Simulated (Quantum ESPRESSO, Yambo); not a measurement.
Two runs on KI (Fm-3m).

Symmetry: Fm-3m, No. 225, cubic system. The conventional cell has a = 7.066 Å, b = 7.066 Å, c = 7.066 Å, α = 90.00°, β = 90.00°, γ = 90.00°. Nearest to K lie 6 I at 3.53 Å. I has 6 K at 3.53 Å nearest. Farther neighbours and most contacts between anions are not listed.

```
K I
1.0
     0.00000    3.53277    3.53277
     3.53277    0.00000    3.53277
     3.53277    3.53277    0.00000
K I
1 1
Direct
  0.00000 0.00000 0.00000
  0.50000 0.50000 0.50000
```

The cell and positions come from the Crystallography Open Database and are kept as given unless a step says otherwise. Spin-orbit coupling is left out unless a run names it.

The first (Yambo, G0W0 on PBE, norm-conserving files, 4×4×4 mesh, 167 bands, screening to 156.5 eV, Godby-Needs plasmon pole) moved the gap on the mesh from 3.97 eV to 6.05 eV.

**Question.** What gap does the second give (Yambo, one-shot COHSEX on PBE, norm-conserving files, 4×4×4 mesh, 167 bands, screening to 156.5 eV, static)?

7.38 eV, that is +1.33 eV from the first. The static limit lacks the factor Z and usually overshoots.

In the one-shot COHSEX run levels were corrected at 1 k point alone, so a gap called «on the mesh» is the least over those, and an edge elsewhere would be missed.

The many-body steps are scalar-relativistic: spin-orbit coupling is not in them.

Wall times in the study that this comes from, which may hold more runs than are used here (PBE, KI, 2 atoms, cutoff 76 Ry), all on 4 MPI ranks of Intel Xeon Platinum 8259CL at 2.50GHz (Skylake/Cascade Lake), shared host:

| program | run | k-mesh | bands | wall time |
| --- | --- | --- | --- | --- |
| Quantum ESPRESSO's pw.x | SCF | 6×6×6 | – | 19 s |
| Quantum ESPRESSO's pw.x | states at fixed density | 4×4×4 | 384 | 97 s |

Each time is that of one step. Some steps read the files of earlier runs, which need not all be listed here.

[Paths, hosts, dates, memory and timing lines, banners, echoed tables and standing remarks are left out of the program output.]

[Logs are printed without paths, hosts, clocks, repeated set-up lines and the standing remarks that a program may print on its own settings, such as how far it seeks lower states.]

[Runs of the session that timed out or met a known fault of the program may be left out.]

[Hosts, paths, dates, database ids (printed as entryN), source tags and the programs' standing remarks are cut or masked in the printed files.]

[This study's Quantum ESPRESSO runs used version 7.5.]
